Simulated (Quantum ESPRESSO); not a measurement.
# Trilayer MgCl2: surface electronic structure, part 3 of 5

Aim: the bands that angle-resolved photoemission would see on trilayer MgCl2, and the vacuum level.

Quantum ESPRESSO 7.5; DFT, PBEsol, plane waves, ultrasoft GBRV pseudopotentials, scalar-relativistic.

So far, gap on the k-mesh (eV): step 2 (relaxing the atoms) 4.94.

### Step 5. Projected DOS and spectra

projwfc.x splits the states by atom and shell, which the spectra need, since each shell has its own cross section.

Input file projwfc.in:

```
&projwfc
  prefix = 'pes'
  outdir = './tmp'
  filpdos = 'pes'
  ngauss = 0
  degauss = 0.00882
  DeltaE = 0.05
  Emin = -32.89
  Emax = 9.11
/
```

The run is started by

```
OMP_NUM_THREADS=1 mpirun -n 4 projwfc.x -in projwfc.in > projwfc.out
```

What it wrote:

```text
[banner, memory and clock lines left out]
Program PROJWFC v.7.5 starts

          URL

     ./tmp/pes.save/

     IMPORTANT: XC functional enforced from input :
     Exchange-correlation= PBESOL
                           (   1   4  10   8   0   0   0)
     Any further DFT definition will be discarded
     Please, verify this is what you really want

     negative rho (up, down):  9.145E-02 0.000E+00

     Gaussian broadening (read from input): ngauss,degauss=   0    0.008820

     Calling projwave ....
     one sub-group per band group will be used

     linear algebra parallelized on   4 procs

  Problem Sizes
  natomwfc =           39
  nx       =           20
  nbnd     =           50
  nkstot   =           15
  npwx     =         3260
  nkb      =          165

     Atomic states used for projection
     (read from pseudopotential files):

     state #   1: atom   1 (Cl ), wfc  1 (l=0 m= 1)
     state #   2: atom   1 (Cl ), wfc  2 (l=1 m= 1)
     state #   3: atom   1 (Cl ), wfc  2 (l=1 m= 2)
     state #   4: atom   1 (Cl ), wfc  2 (l=1 m= 3)
     state #   5: atom   2 (Mg ), wfc  1 (l=0 m= 1)
     state #   6: atom   2 (Mg ), wfc  2 (l=1 m= 1)
     state #   7: atom   2 (Mg ), wfc  2 (l=1 m= 2)
     state #   8: atom   2 (Mg ), wfc  2 (l=1 m= 3)
     state #   9: atom   2 (Mg ), wfc  3 (l=0 m= 1)
     state #  10: atom   3 (Cl ), wfc  1 (l=0 m= 1)
     state #  11: atom   3 (Cl ), wfc  2 (l=1 m= 1)
     state #  12: atom   3 (Cl ), wfc  2 (l=1 m= 2)
     state #  13: atom   3 (Cl ), wfc  2 (l=1 m= 3)
     state #  14: atom   4 (Cl ), wfc  1 (l=0 m= 1)
     state #  15: atom   4 (Cl ), wfc  2 (l=1 m= 1)
     state #  16: atom   4 (Cl ), wfc  2 (l=1 m= 2)
     state #  17: atom   4 (Cl ), wfc  2 (l=1 m= 3)
     state #  18: atom   5 (Mg ), wfc  1 (l=0 m= 1)
     state #  19: atom   5 (Mg ), wfc  2 (l=1 m= 1)
     state #  20: atom   5 (Mg ), wfc  2 (l=1 m= 2)
     state #  21: atom   5 (Mg ), wfc  2 (l=1 m= 3)
     state #  22: atom   5 (Mg ), wfc  3 (l=0 m= 1)
     state #  23: atom   6 (Cl ), wfc  1 (l=0 m= 1)
     state #  24: atom   6 (Cl ), wfc  2 (l=1 m= 1)
     state #  25: atom   6 (Cl ), wfc  2 (l=1 m= 2)
     state #  26: atom   6 (Cl ), wfc  2 (l=1 m= 3)
     state #  27: atom   7 (Cl ), wfc  1 (l=0 m= 1)
     state #  28: atom   7 (Cl ), wfc  2 (l=1 m= 1)
     state #  29: atom   7 (Cl ), wfc  2 (l=1 m= 2)
     state #  30: atom   7 (Cl ), wfc  2 (l=1 m= 3)
     state #  31: atom   8 (Mg ), wfc  1 (l=0 m= 1)
     state #  32: atom   8 (Mg ), wfc  2 (l=1 m= 1)
     state #  33: atom   8 (Mg ), wfc  2 (l=1 m= 2)
     state #  34: atom   8 (Mg ), wfc  2 (l=1 m= 3)
     state #  35: atom   8 (Mg ), wfc  3 (l=0 m= 1)
     state #  36: atom   9 (Cl ), wfc  1 (l=0 m= 1)
     state #  37: atom   9 (Cl ), wfc  2 (l=1 m= 1)
     state #  38: atom   9 (Cl ), wfc  2 (l=1 m= 2)
     state #  39: atom   9 (Cl ), wfc  2 (l=1 m= 3)

 k =   0.0000000000  0.0000000000  0.0000000000
==== e(   1) =   -76.59050 eV ====
     psi = 0.997*[#  18]+0.001*[#  15]+0.001*[#  24]
    |psi|^2 = 1.000
==== e(   2) =   -76.57394 eV ====
     psi = 0.499*[#   5]+0.499*[#  31]
    |psi|^2 = 1.000
==== e(   3) =   -76.57393 eV ====
     psi = 0.499*[#   5]+0.499*[#  31]
    |psi|^2 = 1.000
==== e(   4) =   -43.57238 eV ====
     psi = 0.999*[#  19]
    |psi|^2 = 1.000
==== e(   5) =   -43.55573 eV ====
     psi = 0.500*[#   6]+0.500*[#  32]
    |psi|^2 = 1.000
==== e(   6) =   -43.55573 eV ====
     psi = 0.500*[#   6]+0.500*[#  32]
    |psi|^2 = 1.000
==== e(   7) =   -43.54518 eV ====
     psi = 0.499*[#  20]+0.499*[#  21]
    |psi|^2 = 1.000
==== e(   8) =   -43.54518 eV ====
     psi = 0.499*[#  20]+0.499*[#  21]
    |psi|^2 = 1.000
==== e(   9) =   -43.52979 eV ====
     psi = 0.499*[#   8]+0.499*[#  33]
    |psi|^2 = 1.000
==== e(  10) =   -43.52979 eV ====
     psi = 0.499*[#   8]+0.499*[#  33]
    |psi|^2 = 1.000
==== e(  11) =   -43.52717 eV ====
     psi = 0.499*[#   7]+0.499*[#  34]
    |psi|^2 = 1.000
==== e(  12) =   -43.52717 eV ====
     psi = 0.499*[#   7]+0.499*[#  34]
    |psi|^2 = 1.000
==== e(  13) =   -16.73628 eV ====
     psi = 0.236*[#  14]+0.236*[#  23]+0.136*[#  10]+0.136*[#  27]+0.122*[#  22]
          +0.037*[#   9]+0.037*[#  35]+0.028*[#   1]+0.028*[#  36]
    |psi|^2 = 0.999
==== e(  14) =   -16.62192 eV ====
     psi = 0.254*[#  10]+0.254*[#  27]+0.110*[#   1]+0.110*[#  36]+0.083*[#   9]
          +0.083*[#  35]+0.051*[#  14]+0.051*[#  23]
    |psi|^2 = 0.999
==== e(  15) =   -16.47920 eV ====
     psi = 0.181*[#   1]+0.181*[#  36]+0.144*[#  14]+0.144*[#  23]+0.089*[#  10]
          +0.089*[#  27]+0.057*[#  22]+0.054*[#   9]+0.054*[#  35]+0.001*[#  11]
          +0.001*[#  28]+0.001*[#  15]+0.001*[#  24]
    |psi|^2 = 0.999
==== e(  16) =   -16.27574 eV ====
     psi = 0.246*[#   1]+0.246*[#  36]+0.213*[#  14]+0.213*[#  23]+0.030*[#  10]
          +0.030*[#  27]+0.008*[#   9]+0.008*[#  35]
    |psi|^2 = 0.997
[...]
psi = 0.243*[#   1]+0.243*[#  36]+0.226*[#  10]+0.226*[#  27]+0.025*[#  14]
          +0.025*[#  23]+0.005*[#  22]+0.001*[#  15]+0.001*[#  24]
[...]
psi = 0.233*[#  14]+0.233*[#  23]+0.168*[#  10]+0.168*[#  27]+0.096*[#   1]
          +0.096*[#  36]
[...]
psi = 0.278*[#  15]+0.278*[#  24]+0.145*[#  11]+0.145*[#  28]+0.037*[#   2]
          +0.037*[#  37]+0.033*[#  22]+0.008*[#   9]+0.008*[#  35]+0.007*[#  14]
          +0.007*[#  23]+0.003*[#   1]+0.003*[#  36]
[...]
psi = 0.261*[#  11]+0.261*[#  28]+0.146*[#   2]+0.146*[#  37]+0.039*[#  15]
          +0.039*[#  24]+0.034*[#   9]+0.034*[#  35]+0.008*[#   1]+0.008*[#  36]
          +0.007*[#  10]+0.007*[#  27]
[...]
psi = 0.183*[#   2]+0.183*[#  37]+0.135*[#  15]+0.135*[#  24]+0.092*[#  11]
          +0.092*[#  28]+0.046*[#  22]+0.037*[#   9]+0.037*[#  35]+0.010*[#  14]
          +0.010*[#  23]+0.009*[#  10]+0.009*[#  27]+0.007*[#   1]+0.007*[#  36]

[...]
psi = 0.238*[#  16]+0.238*[#  26]+0.180*[#  13]+0.180*[#  29]+0.035*[#  17]
          +0.035*[#  25]+0.015*[#   3]+0.015*[#  39]+0.014*[#  12]+0.014*[#  30]
          +0.008*[#   4]+0.008*[#  38]
[...]
psi = 0.238*[#  16]+0.238*[#  26]+0.180*[#  13]+0.180*[#  29]+0.035*[#  17]
          +0.035*[#  25]+0.015*[#   3]+0.015*[#  39]+0.014*[#  12]+0.014*[#  30]
          +0.008*[#   4]+0.008*[#  38]
[...]
psi = 0.265*[#  13]+0.265*[#  29]+0.151*[#  16]+0.151*[#  26]+0.044*[#   3]
          +0.044*[#  39]+0.017*[#  12]+0.017*[#  30]+0.013*[#   4]+0.013*[#  38]

[...]
psi = 0.265*[#  13]+0.265*[#  29]+0.151*[#  16]+0.151*[#  26]+0.044*[#   3]
[...]
+0.021*[#   1]+0.021*[#  36]+0.018*[#   9]+0.018*[#  35]
[...]
+0.074*[#  23]+0.040*[#   9]+0.040*[#  35]+0.005*[#  22]
[...]
+0.138*[#  23]+0.031*[#   9]+0.031*[#  35]+0.025*[#  22]
[...]
+0.054*[#  23]+0.005*[#   9]+0.005*[#  35]+0.003*[#  22]
[...]
+0.094*[#  23]
[...]
psi = 0.003*[#  22]+0.001*[#   9]+0.001*[#  35]
[...]
k =   0.0000000000 -0.5000000000  0.0000000000
[...]
psi = 0.996*[#  18]+0.001*[#  16]+0.001*[#  26]
[...]
psi = 0.498*[#   5]+0.498*[#  31]+0.001*[#   3]+0.001*[#  39]
[...]
psi = 0.498*[#   5]+0.498*[#  31]+0.001*[#  13]+0.001*[#  29]
[...]
psi = 0.999*[#  19]
[...]
psi = 0.255*[#  14]+0.255*[#  23]+0.240*[#  10]+0.240*[#  27]
[...]
psi = 0.287*[#  13]+0.287*[#  29]+0.203*[#  16]+0.203*[#  26]
[...]
psi = 0.489*[#   3]+0.489*[#  39]+0.002*[#  16]+0.002*[#  26]
[...]
psi = 0.491*[#   4]+0.491*[#  38]+0.006*[#  17]+0.006*[#  25]
[...]
psi = 0.002*[#   3]+0.002*[#  39]+0.002*[#  13]+0.002*[#  29]
[...]
k =   0.1250000000  0.1250000000  0.0000000000
[...]
psi = 0.997*[#  18]
[...]
psi = 0.999*[#  19]
[...]
psi = 0.004*[#  22]
[...]
psi = 0.005*[#  22]+0.003*[#   9]+0.003*[#  35]
[...]
k =   0.1250000000  0.2500000000  0.0000000000
[...]
psi = 0.996*[#  18]
[...]
psi = 0.999*[#  19]
[...]
psi = 0.003*[#   9]+0.003*[#  35]+0.002*[#   3]+0.002*[#  39]
[...]
psi = 0.002*[#   9]+0.002*[#  35]+0.001*[#  12]+0.001*[#  30]
[...]
k =   0.1250000000  0.3750000000  0.0000000000
[...]
psi = 0.996*[#  18]+0.001*[#  16]+0.001*[#  26]
[...]
psi = 0.498*[#   5]+0.498*[#  31]+0.001*[#   3]+0.001*[#  39]
[...]
psi = 0.498*[#   5]+0.498*[#  31]+0.001*[#  13]+0.001*[#  29]
[...]
psi = 0.999*[#  19]
[...]
k =   0.1250000000 -0.5000000000  0.0000000000
[...]
psi = 0.995*[#  18]+0.002*[#  16]+0.002*[#  26]
[...]
psi = 0.498*[#   5]+0.498*[#  31]+0.001*[#   3]+0.001*[#  39]
[...]
psi = 0.498*[#   5]+0.498*[#  31]+0.001*[#  13]+0.001*[#  29]
[...]
psi = 0.999*[#  19]
[...]
psi = 0.257*[#  14]+0.257*[#  23]+0.239*[#  10]+0.239*[#  27]
[...]
+0.003*[#  16]+0.003*[#  26]
[...]
+0.002*[#   3]+0.002*[#  39]
[...]
+0.001*[#  29]+0.001*[#  37]
[...]
k =   0.2500000000  0.2500000000  0.0000000000
[...]
psi = 0.996*[#  18]+0.001*[#  16]+0.001*[#  26]
[...]
psi = 0.999*[#  19]
[...]
+0.019*[#  23]+0.002*[#  22]
[...]
+0.002*[#  18]+0.001*[#   9]+0.001*[#  35]
[...]
+0.004*[#  26]
[...]
+0.006*[#  27]+0.006*[#   1]+0.006*[#  36]
[...]
+0.006*[#  38]+0.001*[#  12]+0.001*[#  30]
[...]
+0.002*[#  25]
[...]
+0.002*[#   1]+0.002*[#  36]+0.001*[#  10]+0.001*[#  27]
[...]
+0.002*[#   1]+0.002*[#  36]+0.001*[#   3]+0.001*[#  39]
[...]
+0.003*[#  37]
[...]
+0.002*[#  35]
[...]
+0.001*[#  26]
[...]
+0.016*[#  11]+0.016*[#  28]+0.005*[#   3]+0.005*[#  39]
[...]
+0.006*[#   3]+0.006*[#  39]+0.001*[#  16]+0.001*[#  26]
[...]
+0.008*[#  39]+0.001*[#  13]+0.001*[#  29]
[...]
+0.004*[#  26]+0.002*[#   3]+0.002*[#  39]
[...]
+0.004*[#   3]+0.004*[#  39]+0.002*[#  13]+0.002*[#  29]
[...]
+0.001*[#   4]+0.001*[#  38]
[...]
+0.002*[#  38]+0.001*[#  12]+0.001*[#  30]
[...]
+0.007*[#  29]+0.007*[#  36]+0.005*[#   2]+0.005*[#  37]+0.004*[#  10]
          +0.004*[#  27]
[...]
+0.002*[#  16]+0.002*[#  26]+0.002*[#  37]+0.001*[#  17]+0.001*[#  25]
          +0.001*[#  12]+0.001*[#  30]
[...]
+0.003*[#   2]+0.003*[#  37]+0.003*[#  16]+0.003*[#  26]+0.002*[#  15]
          +0.002*[#  24]+0.001*[#  14]+0.001*[#  23]
[...]
psi = 0.002*[#   9]+0.002*[#  35]+0.001*[#  13]+0.001*[#  29]
[...]
+0.003*[#  13]+0.003*[#  29]+0.002*[#  11]+0.002*[#  28]+0.002*[#  16]
          +0.002*[#  26]+0.002*[#  10]+0.002*[#  27]
[...]
psi = 0.014*[#   9]+0.014*[#  35]+0.005*[#   3]+0.005*[#  39]+0.002*[#  11]
          +0.002*[#  28]+0.001*[#  10]+0.001*[#  13]+0.001*[#  27]+0.001*[#  29]

[...]
psi = 0.028*[#   9]+0.028*[#  35]+0.007*[#  13]+0.007*[#  29]+0.006*[#   3]
          +0.006*[#  39]+0.002*[#   2]+0.002*[#  37]+0.002*[#   1]+0.002*[#  36]
          +0.001*[#  10]+0.001*[#  27]
[...]
psi = 0.042*[#  22]+0.022*[#   9]+0.022*[#  35]+0.012*[#  16]+0.012*[#  26]
          +0.005*[#   3]+0.005*[#  39]+0.005*[#  13]+0.005*[#  29]+0.002*[#  14]
          +0.002*[#  23]+0.001*[#   1]+0.001*[#  36]+0.001*[#   2]+0.001*[#  15]
          +0.001*[#  24]
[...]
psi = 0.002*[#   9]+0.002*[#  35]+0.001*[#   3]+0.001*[#  13]+0.001*[#  29]
          +0.001*[#  22]+0.001*[#  39]
[...]
psi = 0.004*[#  22]+0.002*[#  16]+0.002*[#  26]
[...]
psi = 0.004*[#   9]+0.004*[#  35]+0.002*[#  13]+0.002*[#  29]+0.002*[#   3]
          +0.002*[#  39]
[...]
psi = 0.001*[#  22]
[...]
k =   0.2500000000  0.3750000000  0.0000000000
[...]
psi = 0.995*[#  18]+0.002*[#  16]+0.002*[#  26]
[...]
psi = 0.498*[#   5]+0.498*[#  31]+0.001*[#   3]+0.001*[#  39]
[...]
psi = 0.497*[#   5]+0.497*[#  31]+0.001*[#  13]+0.001*[#  29]
[...]
psi = 0.999*[#  19]
[...]
psi = 0.499*[#   6]+0.499*[#  32]
[...]
psi = 0.499*[#   6]+0.499*[#  32]
[...]
psi = 0.499*[#  20]+0.499*[#  21]
[...]
psi = 0.499*[#  20]+0.499*[#  21]
    |psi|^2 = 1.000
==== e(   9) =   -43.53150 eV ====
     psi = 0.499*[#   8]+0.499*[#  33]
    |psi|^2 = 1.000
==== e(  10) =   -43.53073 eV ====
     psi = 0.499*[#   8]+0.499*[#  33]
    |psi|^2 = 1.000
==== e(  11) =   -43.52884 eV ====
     psi = 0.499*[#   7]+0.499*[#  34]
    |psi|^2 = 1.000
==== e(  12) =   -43.52809 eV ====
     psi = 0.499*[#   7]+0.499*[#  34]
    |psi|^2 = 1.000
==== e(  13) =   -16.35012 eV ====
     psi = 0.296*[#  14]+0.296*[#  23]+0.151*[#  10]+0.151*[#  27]+0.044*[#  22]
          +0.017*[#   1]+0.017*[#  36]+0.011*[#   9]+0.011*[#  35]
    |psi|^2 = 0.998
==== e(  14) =   -16.30349 eV ====
     psi = 0.331*[#  10]+0.331*[#  27]+0.075*[#  14]+0.075*[#  23]+0.066*[#   1]
          +0.066*[#  36]+0.025*[#   9]+0.025*[#  35]+0.002*[#  22]
    |psi|^2 = 0.998
==== e(  15) =   -16.25023 eV ====
     psi = 0.199*[#  10]+0.199*[#  27]+0.153*[#  14]+0.153*[#  23]+0.119*[#   1]
          +0.119*[#  36]+0.018*[#   9]+0.018*[#  35]+0.016*[#  22]
    |psi|^2 = 0.998
==== e(  16) =   -16.18734 eV ====
     psi = 0.360*
```

Run time: 1.8 s. Hardware: 4 MPI ranks of Arm Neoverse V1, shared host.

Numbers from this step:

| Property | Result |
| --- | --- |
| zero of energy | valence-band maximum |
| gap from the DOS mesh | 4.939 eV |
| share of occupied states in no projected shell | 0.0089 of the occupied states in the window |

The DOS has structure finer than the step of the table below, so its rows give means over 1 eV, whole bins alone (the curve runs from -15.0 to 9.33 eV). Peaks (eV: height): total -12.7: 32.1, -1.4: 21.4, -0.9: 16.2, -0.1: 26.3; Cl 3p -2.8: 6.36, -1.4: 20.8, -0.9: 15.9, -0.1: 26.1; Cl 3s -12.7: 31.2; Mg 3s 6.5: 1.74, 6.8: 2.45, 7.5: 1.35, 8.6: 1.64; Mg 3p* 7.9: 7.07, 8.5: 9.46.

* holds the states left over by the projection beside any projected weight of its own. The DOS by E, zero at the valence-band maximum; means over each step; values in states/eV/cell:

```
E (eV)   total    Cl 3p    Cl 3s    Mg 3s   Mg 3p*
   -14  6.9e-5        0   5.6e-5   1.3e-5        0
   -13    11.0   0.0356     10.3    0.554  0.00413
   -12    1.05  0.00310     1.03  0.00749   4.8e-4
   -11       0        0        0        0        0
   -10       0        0        0        0        0
    -9       0        0        0        0        0
    -8       0        0        0        0        0
    -7       0        0        0        0        0
    -6       0        0        0        0        0
    -5       0        0        0        0        0
    -4  8.4e-5   6.6e-5        0   1.8e-5        0
    -3    3.75     3.05   0.0528    0.615   0.0353
    -2    8.44     7.89   0.0843    0.324    0.141
    -1    14.2     13.9   0.0434   0.0538    0.205
     0    9.65     9.57  0.00994  0.00795   0.0611
     1       0        0        0        0        0
     2       0        0        0        0        0
     3       0        0        0        0        0
     4       0        0        0        0        0
     5   0.203   0.0206   0.0309    0.141   0.0108
     6    1.45    0.172    0.128    0.817    0.337
     7    5.43    0.400    0.159     1.60     3.28
     8    7.07    0.276   0.0452    0.766     5.98
```

Sums over each group's atoms; a table of it gives point samples, which can step over narrow peaks. Table of DOS of the group by E, zero at the valence-band maximum; 7 of 9 lines; values in states/eV:

```
E (eV)  other layers: Cl 3p  other layers: Cl 3s  layer 1: Cl 3p  layer 3: Cl 3p  layer 1: Cl 3s  layer 3: Cl 3s  layer 2: Mg 3s
   -14                    0                    0               0               0               0               0               0
   -13               0.0198                 4.98         0.00332         0.00533           0.694            1.52           0.287
   -12                    0               7.5e-5               0               0          2.0e-5          1.6e-5               0
   -11                    0                    0               0               0               0               0               0
   -10                    0                    0               0               0               0               0               0
    -9                    0                    0               0               0               0               0               0
    -8                    0                    0               0               0               0               0               0
    -7                    0                    0               0               0               0               0               0
    -6                    0                    0               0               0               0               0               0
    -5                    0                    0               0               0               0               0               0
    -4                    0                    0               0               0               0               0               0
    -3                 2.43               0.0343           0.263           0.697         0.00896         0.00394           0.205
    -2                 5.39               0.0635           0.911            1.41          0.0172          0.0153           0.109
    -1                 8.77               0.0271            2.51            1.72         0.00716         0.00664          0.0157
     0                 9.95              0.00776            2.02            2.54          4.6e-4         0.00261         0.00246
     1                    0                    0               0               0               0               0               0
     2                    0                    0               0               0               0               0               0
     3                    0                    0               0               0               0               0               0
     4                    0                    0               0               0               0               0               0
     5              0.00679               0.0137         0.00216          7.7e-4         0.00214         0.00311          0.0228
     6               0.0786               0.0626          0.0218          0.0236          0.0184          0.0183           0.223
     7                0.362                0.143          0.0874          0.0860          0.0343          0.0336           0.706
     8                0.164               0.0264          0.0369          0.0403         0.00647         0.00580           0.201
     9               0.0915               0.0105          0.0220          0.0222         0.00315         0.00272          0.0847
```

This run's widths, added to any smearing of the DOS itself: Gaussian 0.6 eV, Lorentzian 0.2 eV. The intensity by binding energy, zero at the valence-band maximum; values in % of the maximum within 13 eV:

```
binding energy (eV)  21.2 eV  100 eV  150 eV  1486.7 eV  5950 eV
                 -1     3.39    3.37    3.38       1.03    0.285
                  0     74.6    73.2    73.7       22.1     5.81
                  1     96.6    97.3    97.0       28.7     7.70
                  2     59.0    58.5    59.0       18.5     5.49
                  3     23.5    23.7    23.9       8.03     2.74
                  4     1.69    1.73    1.74      0.586    0.209
                  5    0.680   0.727   0.728      0.265    0.115
                  6    0.393   0.454   0.453      0.191    0.104
                  7    0.260   0.343   0.341      0.175    0.118
                  8    0.185   0.309   0.305      0.197    0.156
                  9    0.139   0.339   0.334      0.270    0.239
                 10    0.109   0.491   0.479      0.466    0.443
                 11   0.0871    1.11    1.08       1.18     1.16
                 12        -    13.6    13.1       15.1     15.0
                 13        -    60.1    58.6       69.5     69.5
                 14        -    2.11    2.06       2.40     2.39
```

Maxima picked by a test of local sharpness, so broad peaks and shoulders can be missing; peaks within 0.45 eV of a curve's cut are left out. Valence peaks, by row:

```
photon energy (eV)  binding energy (eV)  height (% of the maximum within 13 eV)  main shell  its share (%)
              21.2                1.293                                     100       Cl 3p          99.95
              21.2               0.3429                                   93.36       Cl 3p          99.98
               100                12.69                                   88.08       Cl 3s          98.69
               100                1.293                                     100       Cl 3p          99.28
               100               0.3429                                    92.9       Cl 3p           99.7
               150                12.69                                   85.42       Cl 3s          98.75
               150                1.293                                     100       Cl 3p          99.35
               150               0.3429                                   92.98       Cl 3p          99.73
              1487                12.69                                     100       Cl 3s          99.28
              1487                1.293                                   29.92       Cl 3p          98.04
              1487               0.2929                                   27.65       Cl 3p           99.2
              5950                12.69                                     100       Cl 3s          99.52
              5950                1.343                                   8.106       Cl 3p          92.99
```

[end of part 3 of 5]

[Logs are printed without paths, hosts, clocks, repeated set-up lines and the standing remarks that a program may print on its own settings, such as how far it seeks lower states.]

[Hosts, paths, dates, database ids (printed as entryN), source tags and the programs' standing remarks are cut or masked in the printed files.]

[Maps of the electrostatic potential energy from the unnamed code leave out the sawtooth potential of an applied field or a dipole correction, so their vacuum need not be flat; work functions include it.]
